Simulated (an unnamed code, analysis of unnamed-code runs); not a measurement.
**Charge state +1 of V_P in BP (F-43m)**

Wanted: the geometry of V_P at charge +1 in BP (F-43m), and the states that it brings. We take a cell of 64 host atoms with 1 P taken out.

Calculated with the unnamed code; plane-wave PAW DFT, r2SCAN; relaxation and single points of a defect supercell at fixed charge in a uniform background.

### 1. Starting point

The cell holds 63 atoms: 32 B and 31 P. Cell: a = 9.073 Å, b = 9.073 Å, c = 9.073 Å, α = 90.0°, β = 90.0°, γ = 90.0°. It derives from BP (space group F-43m). Nearest the centre at fractional (0.375, 0.375, 0.375): B11 at 1.96 Å, B18 at 1.96 Å, B33 at 1.96 Å, B56 at 1.96 Å, P7 at 3.21 Å, P6 at 3.21 Å, P5 at 3.21 Å, P13 at 3.21 Å. The cell carries charge +1.

Screening for the image-charge correction: ε∞ = 9.30, ε0 = 9.45, computed on the host (DFPT, PBEsol, on the LDA cell), and a cell off the functional's own equilibrium shifts the ionic part.

The cell's shortest repeat is 9.1 Å.

### 2. Geometry, r2SCAN

Random displacements of about 0.05 Å break the site symmetry at the start, so that the relaxation can reach a distorted minimum if there is one. Forces are taken at the zone centre alone. The cell holds 1 electron fewer than the neutral one, with a uniform background that keeps it neutral on the whole.

Contents of qp1.relax_smeared/input.yaml:

```yaml
crystal:
  lattice:
    - [9.07280782, 0.0, 0.0]
    - [0.0, 0.0, -9.07280782]
    - [0.0, 9.07280782, 0.0]
  atoms:
    - { symbol: B, position: [0.0, 0.0, 0.0] }
    - { symbol: B, position: [0.0, 0.25, 0.25] }
    - { symbol: B, position: [0.25, 0.0, 0.25] }
    - { symbol: B, position: [0.25, 0.25, 0.0] }
    - { symbol: P, position: [0.125, 0.125, 0.375] }
    - { symbol: P, position: [0.125, 0.375, 0.125] }
    - { symbol: P, position: [0.375, 0.125, 0.125] }
    - { symbol: B, position: [0.0, 0.0, 0.5] }
    - { symbol: B, position: [0.0, 0.25, 0.75] }
    - { symbol: B, position: [0.25, 0.0, 0.75] }
    - { symbol: B, position: [0.25, 0.25, 0.5] }
    - { symbol: P, position: [0.125, 0.125, 0.875] }
    - { symbol: P, position: [0.125, 0.375, 0.625] }
    - { symbol: P, position: [0.375, 0.125, 0.625] }
    - { symbol: P, position: [0.375, 0.375, 0.875] }
    - { symbol: B, position: [0.0, 0.5, 0.0] }
    - { symbol: B, position: [0.0, 0.75, 0.25] }
    - { symbol: B, position: [0.25, 0.5, 0.25] }
    - { symbol: B, position: [0.25, 0.75, 0.0] }
    - { symbol: P, position: [0.125, 0.625, 0.375] }
    - { symbol: P, position: [0.125, 0.875, 0.125] }
    - { symbol: P, position: [0.375, 0.625, 0.125] }
    - { symbol: P, position: [0.375, 0.875, 0.375] }
    - { symbol: B, position: [0.0, 0.5, 0.5] }
    - { symbol: B, position: [0.0, 0.75, 0.75] }
    - { symbol: B, position: [0.25, 0.5, 0.75] }
    - { symbol: B, position: [0.25, 0.75, 0.5] }
    - { symbol: P, position: [0.125, 0.625, 0.875] }
    - { symbol: P, position: [0.125, 0.875, 0.625] }
    - { symbol: P, position: [0.375, 0.625, 0.625] }
    - { symbol: P, position: [0.375, 0.875, 0.875] }
    - { symbol: B, position: [0.5, 0.0, 0.0] }
    - { symbol: B, position: [0.5, 0.25, 0.25] }
    - { symbol: B, position: [0.75, 0.0, 0.25] }
    - { symbol: B, position: [0.75, 0.25, 0.0] }
    - { symbol: P, position: [0.625, 0.125, 0.375] }
    - { symbol: P, position: [0.625, 0.375, 0.125] }
    - { symbol: P, position: [0.875, 0.125, 0.125] }
    - { symbol: P, position: [0.875, 0.375, 0.375] }
    - { symbol: B, position: [0.5, 0.0, 0.5] }
    - { symbol: B, position: [0.5, 0.25, 0.75] }
    - { symbol: B, position: [0.75, 0.0, 0.75] }
    - { symbol: B, position: [0.75, 0.25, 0.5] }
    - { symbol: P, position: [0.625, 0.125, 0.875] }
    - { symbol: P, position: [0.625, 0.375, 0.625] }
    - { symbol: P, position: [0.875, 0.125, 0.625] }
    - { symbol: P, position: [0.875, 0.375, 0.875] }
    - { symbol: B, position: [0.5, 0.5, 0.0] }
    - { symbol: B, position: [0.5, 0.75, 0.25] }
    - { symbol: B, position: [0.75, 0.5, 0.25] }
    - { symbol: B, position: [0.75, 0.75, 0.0] }
    - { symbol: P, position: [0.625, 0.625, 0.375] }
    - { symbol: P, position: [0.625, 0.875, 0.125] }
    - { symbol: P, position: [0.875, 0.625, 0.125] }
    - { symbol: P, position: [0.875, 0.875, 0.375] }
    - { symbol: B, position: [0.5, 0.5, 0.5] }
    - { symbol: B, position: [0.5, 0.75, 0.75] }
    - { symbol: B, position: [0.75, 0.5, 0.75] }
    - { symbol: B, position: [0.75, 0.75, 0.5] }
    - { symbol: P, position: [0.625, 0.625, 0.875] }
    - { symbol: P, position: [0.625, 0.875, 0.625] }
    - { symbol: P, position: [0.875, 0.625, 0.625] }
    - { symbol: P, position: [0.875, 0.875, 0.875] }
  host:
    repeats: [2, 2, 2]
    atoms:
      - { symbol: B, position: [0.0, 0.0, 0.0] }
      - { symbol: B, position: [0.0, 0.5, 0.5] }
      # ... 6 more atoms of the perfect host
total_charge: 1
basis:
  ecutwfc: 500
  xc_grid: 2
hamiltonian:
  xc: r2scan
kpoints:
  mp_grid: { grid: [1, 1, 1] }
scf:
  occupations: { method: fermi_dirac, width: 0.01 }
  max_iter: 60
output:
  forces: true
  charged_corrections:
    epsilon: 9.3
    static_epsilon: 9.45
    defect_position: [0.375, 0.375, 0.375]
relax:
  f_tol: 0.01
  max_steps: 80
  random_displacement: { amplitude: 0.05, seed: 5148 }
checkpoint:
  write: "../qp1.relax_smeared.run"
  compress: false
  write_wavefunctions: true
  write_every: 100000
```

On the command line:

```bash
dft run input.yaml --threads 4 --pin off --max-ram 7536MiB --backend cpu --events-out ev --progress --plain --runs-dir out
```

Numbers of over 12 decimals in the logs are rounded to 6 here.

What it wrote:

```text
[... repeated set-up lines and file paths are left out, and long positions are rounded to six places ...]
Engine: dft, aarch64-unknown-linux-gnu
Pseudopotentials: kind: paw
Pseudopotential: B, paw, valence charge 3, recommended cutoff 500 eV (meta_gga), B.paw
Pseudopotential: P, paw, valence charge 5, recommended cutoff 500 eV (meta_gga), P.paw
Functional definition: r2SCAN
  parameter k0 = 0.174
  parameter k1 = 0.065
  parameter a1 = 4.9479
  exchange = r2scan_x(k0 = k0, k1 = k1, a1 = a1)
  correlation = r2scan_c
Crystal: 63 atoms, lattice volume = 746.836 Å³
Basis set: ecut = 500 eV, 18949 PW (Γ), exchange–correlation on 144×144×144 points (8 copies of the dense FFT grid, shifted against one another)
Bands: 188, of which v1, the nominal top of the filled ones, is band 125 counted from 1 (124 counted from 0)
Symmetry: 1 space group operations
k-points: 1
Non-local potential: B, projectors of the file, l = 0: 2, l = 1: 2, l = 2: 1
Non-local potential: P, projectors of the file, l = 0: 2, l = 1: 2, l = 2: 2
PAW form: soft (Blöchl's): semilocal exchange-correlation on the pseudo side does not see the compensation charge
PAW frozen core: B, regenerated for the run's functional (the file was generated under x = pbe(κ = 0.804, μ = 0.219515), c = pbe(β = 0.066725))
PAW frozen core: P, regenerated for the run's functional (the file was generated under x = pbe(κ = 0.804, μ = 0.219515), c = pbe(β = 0.066725))
PAW one-centre angular grid: B, 302 points (default); XC on 160 Gauss nodes
PAW one-centre angular grid: P, 302 points (default); XC on 160 Gauss nodes
Initial density: superposition of atomic densities (neutral atoms scaled as one to the charged cell's electrons: chi_scale 0, normalization atom), corrected by the library's trained network
Initial wavefunctions: pseudopotential atomic-orbital guess
Functional: x = r2scan, c = r2scan; τ floored in thin density (d = 2e-4 eV/Å³)
SCF iter   1: F=—  HF=-28570.300602 eV  |F-HF|=—  |Δ(HF+E_count)|=         —  Δρ=7.95e-3  dr2=1.36e0  dr2_τ=4.21e0  ethr=1.77e-3  ⟨swp⟩=7.0  Hψ=960  notcnv=0  defer=27
preconditioner: auto → Resta (q_TF=auto, 2.273 Å⁻¹)  ε∞=4.6  [insulator: Δε(μ)=1.599 eV  Ē_g=11.251 eV  σ=0.010 eV  W_gap=1.00  n_scr=146 (ndim 8)  ℏωp=21.5 eV  f_vac=0.000  D(μ)=0.00/eV (n_scr^D=0)  ε∞_Penn≈4.6]
SCF iter   2: F=—  HF=-28571.264323 eV  |F-HF|=—  |Δ(HF+E_count)|=   9.64e-1  Δρ=4.61e-3  dr2=1.32e-1  dr2_τ=4.73e-3  ethr=5.43e-4  ⟨swp⟩=4.0  Hψ=354  notcnv=0  defer=57
SCF iter   3: F=—  HF=-28571.262834 eV  |F-HF|=—  |Δ(HF+E_count)|=   1.49e-3  Δρ=1.73e-3  dr2=1.55e-2  dr2_τ=4.55e-4  ethr=5.29e-5  ⟨swp⟩=3.0  Hψ=221  notcnv=0  defer=57
SCF iter   4: F=—  HF=-28571.264095 eV  |F-HF|=—  |Δ(HF+E_count)|=   1.26e-3  Δρ=2.01e-4  dr2=3.16e-4  dr2_τ=2.42e-5  ethr=6.18e-6  ⟨swp⟩=3.0  Hψ=219  notcnv=0  defer=57
SCF iter   5: F=—  HF=-28571.264827 eV  |F-HF|=—  |Δ(HF+E_count)|=   7.33e-4  Δρ=6.04e-5  dr2=3.27e-5  dr2_τ=1.76e-6  ethr=1.26e-7  ⟨swp⟩=2.0  Hψ=304  notcnv=0  defer=57
SCF iter   6: F=—  HF=-28571.264836 eV  |F-HF|=—  |Δ(HF+E_count)|=   8.79e-6  Δρ=1.62e-5  dr2=2.87e-6  dr2_τ=1.19e-7  ethr=1.31e-8  ⟨swp⟩=2.0  Hψ=215  notcnv=0  defer=57
SCF iter   7: F=-28571.264837 eV  HF=-28571.264837 eV  |F-HF|=7.34e-8  |Δ(HF+E_count)|=   7.99e-7  Δρ=4.20e-6  dr2=2.42e-7  dr2_τ=1.13e-8  ethr=1.00e-9  ⟨swp⟩=5.0  Hψ=525  notcnv=0
SCF 1 converged in 7 iterations: F = -28571.264837 eV  dr2 = 2.42e-7
  greatest PAW one-centre occupation: 0.773 electrons in one spin orbital (limit 2), on the P atom at site 30 (counted from 0), in its partial waves of l = 0
relax step   1: F+E_penalty+E_count = -28571.26483686 eV  Δ(F+E_penalty+E_count) = +0.000e0 eV  max|allowed force component| = 1.697e0 eV/Å  Δτ_max = 0.0000 Å  (7 SCF iters, dr2 threshold 2.50e-6 eV, accepted)
[... the SCF cycles and remarks between the steps are left out from here to the last step ...]
relax step   2: F+E_penalty+E_count = -28573.02677000 eV  Δ(F+E_penalty+E_count) = -1.762e0 eV  max|allowed force component| = 1.126e0 eV/Å  Δτ_max = 0.1499 Å  (6 SCF iters, dr2 threshold 1.00e-4 eV, accepted)
relax step   3: F+E_penalty+E_count = -28573.63709351 eV  Δ(F+E_penalty+E_count) = -6.103e-1 eV  max|allowed force component| = 8.904e-2 eV/Å  Δτ_max = 0.1199 Å  (5 SCF iters, dr2 threshold 7.93e-5 eV, accepted)
relax step   4: F+E_penalty+E_count = -28573.64236277 eV  Δ(F+E_penalty+E_count) = -5.269e-3 eV  max|allowed force component| = 2.039e-2 eV/Å  Δτ_max = 0.0197 Å  (5 SCF iters, dr2 threshold 4.96e-7 eV, accepted)
SCF iter   1: F=—  HF=-28573.641939 eV  |F-HF|=—  |Δ(HF+E_count)|=         —  Δρ=1.04e-4  dr2=8.95e-5  dr2_τ=3.33e-5  ethr=3.11e-7  ⟨swp⟩=4.0  Hψ=444  notcnv=0  defer=52
SCF iter   2: F=—  HF=-28573.642510 eV  |F-HF|=—  |Δ(HF+E_count)|=   5.71e-4  Δρ=5.41e-5  dr2=1.75e-5  dr2_τ=1.95e-7  ethr=3.58e-8  ⟨swp⟩=3.0  Hψ=301  notcnv=0  defer=52
SCF iter   3: F=—  HF=-28573.642509 eV  |F-HF|=—  |Δ(HF+E_count)|=   1.40e-6  Δρ=1.22e-5  dr2=1.11e-6  dr2_τ=5.24e-8  ethr=6.99e-9  ⟨swp⟩=2.0  Hψ=220  notcnv=0  defer=52
SCF iter   4: F=-28573.642509 eV  HF=-28573.642509 eV  |F-HF|=3.03e-8  |Δ(HF+E_count)|=   2.04e-7  Δρ=2.63e-6  dr2=6.74e-8  dr2_τ=1.54e-9  ethr=4.00e-11  ⟨swp⟩=4.0  Hψ=670  notcnv=0
SCF 5 converged in 4 iterations: F = -28573.642509 eV  dr2 = 6.74e-8
relax step   5: F+E_penalty+E_count = -28573.64250881 eV  Δ(F+E_penalty+E_count) = -1.460e-4 eV  max|allowed force component| = 1.319e-3 eV/Å  Δτ_max = 0.0015 Å  (4 SCF iters, accepted)
NSCF: frozen V_eff on 1 k-points
the band table was solved once a step of the walk had ended and its energy, with any forces and stress, was formed, with the checks that follow a solve (1015 applications of the Hamiltonian). They found nothing against the state; [...]
iter 1 solved again at ethr=2.69e-11 eV; its pass at ethr=3.10e-3 eV (dr2=6.74e-8 eV) is discarded
SCF iter   1: F=—  HF=-28573.642509 eV  |F-HF|=—  |Δ(HF+E_count)|=         —  Δρ=2.63e-6  dr2=6.74e-8  dr2_τ=1.54e-9  ethr=2.69e-11  ⟨swp⟩=1.0  Hψ=525  notcnv=0
SCF iter   2: F=-28573.642509 eV  HF=-28573.642509 eV  |F-HF|=2.00e-8  |Δ(HF+E_count)|=   2.29e-8  Δρ=1.76e-6  dr2=2.93e-8  dr2_τ=2.02e-10  ethr=2.69e-11  ⟨swp⟩=4.0  Hψ=424  notcnv=0
SCF 6 converged in 2 iterations: F = -28573.642509 eV  dr2 = 2.93e-8
NSCF: frozen V_eff on 1 k-points
the band table was solved once a step of the walk had ended and its energy, with any forces and stress, was formed, with the checks that follow a solve (717 applications of the Hamiltonian). They found nothing against the state; [...]
SCF converged after 2 iterations
Free energy (F): -28573.642509 eV
Harris-Foulkes:  -28573.642509 eV  (|F-HF|=2.00e-8)
Internal energy: -28573.642509 eV  (E = F + TS)
E sigma→0 (E₀):  -28573.642509 eV
Fermi energy:    9.541469 eV
--- Per-component energies (eV) ---
  E_band       = 534.928833
  E_kinetic    = 3805.871397
  E_local      = -2401.987943  (includes V_loc(G=0)·N_el)
  E_nonlocal   = 1377.832752
  E_hartree    = 652.588817
  E_xc         = -2842.340673
  E_vxc        = -3374.295687  (∫ρ·V_xc dr)
  E_paw        = -20410.604407  (= ΣΔE_a)
  E_vpaw       = -331.717098  (= ΣTr[D̂ρ^β])
  E_aug_tail   = -0.000033  (compensation charges beyond the density's cutoff)
  E_vtau       = 154.049507  (kinetic-family band-sum trace: ∫τ·v_τ [+ j·A + Jᵃ·Aᵃ] dr)
  E_ewald      = -8751.596166
  E_core_change = -3.406253  (= ΣΔE_core)
  E_smearing   = -0.000000  (= −TS)
  E_closure    = -0.000000  (closes the sum)
  E_deformation_potential = 15.933125  (in the stress; not in F)
  Σ components = -28573.642509   (vs F -28573.642509, Δ=0.00e0)
--- Forces (eV/Å), atoms counted from 1 ---
  atom   1  B      0.00000757     0.00000819     0.00005191
  atom   2  B      0.00027244     0.00024750    -0.00012457
  [... 2 atoms left out ...]
  atom   5  P     -0.00040485    -0.00079104    -0.00007783
  atom   6  P     -0.00045691    -0.00011059     0.00060546
  [... 4 atoms left out ...]
  atom  11  B     -0.00053985     0.00037998     0.00047848
  [... 1 atom left out ...]
  atom  13  P     -0.00043384     0.00018863    -0.00025119
  atom  14  P      0.00088672     0.00029519     0.00003956
  [... 3 atoms left out ...]
  atom  18  B     -0.00057482    -0.00035085    -0.00018082
  [... 3 atoms left out ...]
  atom  22  P      0.00044583     0.00003842    -0.00051446
  [... 7 atoms left out ...]
  atom  30  P     -0.00034396     0.00044059    -0.00072052
  [... 2 atoms left out ...]
  atom  33  B      0.00050559    -0.00032934     0.00006378
  [... 22 atoms left out ...]
  atom  56  B     -0.00070070    -0.00015763    -0.00059460
  [... 7 atoms left out ...]
  max |Σ_I F_I| component: 1.46e-3 eV/Å
--- Charged-cell corrections in eV (Makov–Payne, q = +1.000 e, ε = 9.450) ---
  F (periodic)     = -28573.642509  (uncorrected; the corrections below are reported, never added to it)
  E_corr1          = +0.238261  (monopole, q²α_M/2εL)
  F Makov-Payne    = -28573.404248  (F + E_corr1; no measured alignment; for a localised charge, not one spread in a band: unchecked)
  no potential alignment in this run, which stands beside a crystal: run the host's input off dft write-host-input, and read the two finished runs by dft place-levels (neither reads a slab, a wire or a sheet, whose cell leaves a vacuum)
--- Band table (eV) ---
  k-point 0: bands = ["-7.2540", "-5.7647", "-5.7647", "-5.7647", [... 180 left out ...] "15.8154", "15.9067", "15.9067", "15.9067"]
--- Relaxed structure (5 steps of the walk, 5 accepted, 0 SCFs on fresh bases) ---
  F+E_penalty+E_count = -28573.64250881 eV   max|allowed force component| = 1.319e-3 eV/Å
  atoms:
    - { symbol: B, position: [0.000116, 0.000260, 0.000393] }
    - { symbol: B, position: [-0.000304, 0.250480, 0.250615] }
    [... 2 atoms left out ...]
    - { symbol: P, position: [0.125946, 0.126085, 0.373463] }
    - { symbol: P, position: [0.125946, 0.373326, 0.126222] }
    [... 4 atoms left out ...]
    - { symbol: B, position: [0.236537, 0.236678, 0.513781] }
    [... 1 atom left out ...]
    - { symbol: P, position: [0.125949, 0.376999, 0.624372] }
    - { symbol: P, position: [0.376855, 0.126087, 0.624371] }
    [... 3 atoms left out ...]
    - { symbol: B, position: [0.236536, 0.513648, 0.236809] }
    [... 3 atoms left out ...]
    - { symbol: P, position: [0.376855, 0.624237, 0.126220] }
    [... 7 atoms left out ...]
    - { symbol: P, position: [0.373186, 0.624233, 0.624374] }
    [... 2 atoms left out ...]
    - { symbol: B, position: [0.513503, 0.236677, 0.236814] }
    [... 22 atoms left out ...]
    - { symbol: B, position: [0.513520, 0.513651, 0.513797] }
    [... 7 atoms left out ...]
```

Run time: 29 s. Hardware: 4 threads of Arm Neoverse V2, shared host; peak memory 1.1 GiB.

Relaxation path:

| step | energy less that of the first step (eV) | largest force component (eV/Å) |
| --- | --- | --- |
| 1 | 0.0000 | 1.6968 |
| 2 | -1.7619 | 1.1261 |
| 3 | -2.3723 | 0.0890 |
| 4 | -2.3775 | 0.0204 |
| 5 | -2.3777 | 0.0013 |

The atoms that moved most (Å, from the sites as typed, ahead of the random displacement, the mean shift of all atoms taken out):

| atom | dx | dy | dz | length |
| --- | --- | --- | --- | --- |
| B56 | 0.122 | 0.122 | -0.122 | 0.212 |
| B18 | -0.122 | -0.122 | -0.122 | 0.212 |
| B33 | 0.122 | -0.122 | 0.122 | 0.212 |
| B11 | -0.122 | 0.122 | 0.122 | 0.212 |
| P37 | -0.008 | 0.008 | -0.017 | 0.021 |
| P13 | 0.008 | -0.008 | -0.017 | 0.020 |
| P20 | 0.008 | 0.017 | 0.008 | 0.020 |
| P30 | -0.017 | -0.008 | 0.008 | 0.020 |

The largest force component ends at 0.0013 eV/Å, within the tolerance of 0.01 eV/Å. The energy fell by 2.38 eV, counted from the randomly displaced start.

Neighbours of the ideal centre at the end:

| atom | distance (Å) |
| --- | --- |
| B33 | 2.174 |
| B18 | 2.175 |
| B11 | 2.177 |
| B56 | 2.179 |
| P7 | 3.193 |
| P6 | 3.194 |
| P37 | 3.194 |
| P5 | 3.195 |
| P36 | 3.195 |
| P22 | 3.195 |
| P14 | 3.197 |
| P20 | 3.197 |
| P52 | 3.197 |
| P13 | 3.198 |
| P45 | 3.198 |
| P30 | 3.199 |

[end of part 1 of 2]

[Logs are printed without paths, hosts, clocks, repeated set-up lines and the standing remarks that a program may print on its own settings, such as how far it seeks lower states.]

[Hosts, paths, dates, database ids (printed as entryN), source tags and the programs' standing remarks are cut or masked in the printed files.]

[A defect's name tells the site on which it was built; relaxed atoms can leave that site.]

[For some hosts the program warned that the k-mesh of the response run may be too coarse for force constants and the static dielectric constant; such warnings are not shown here.]
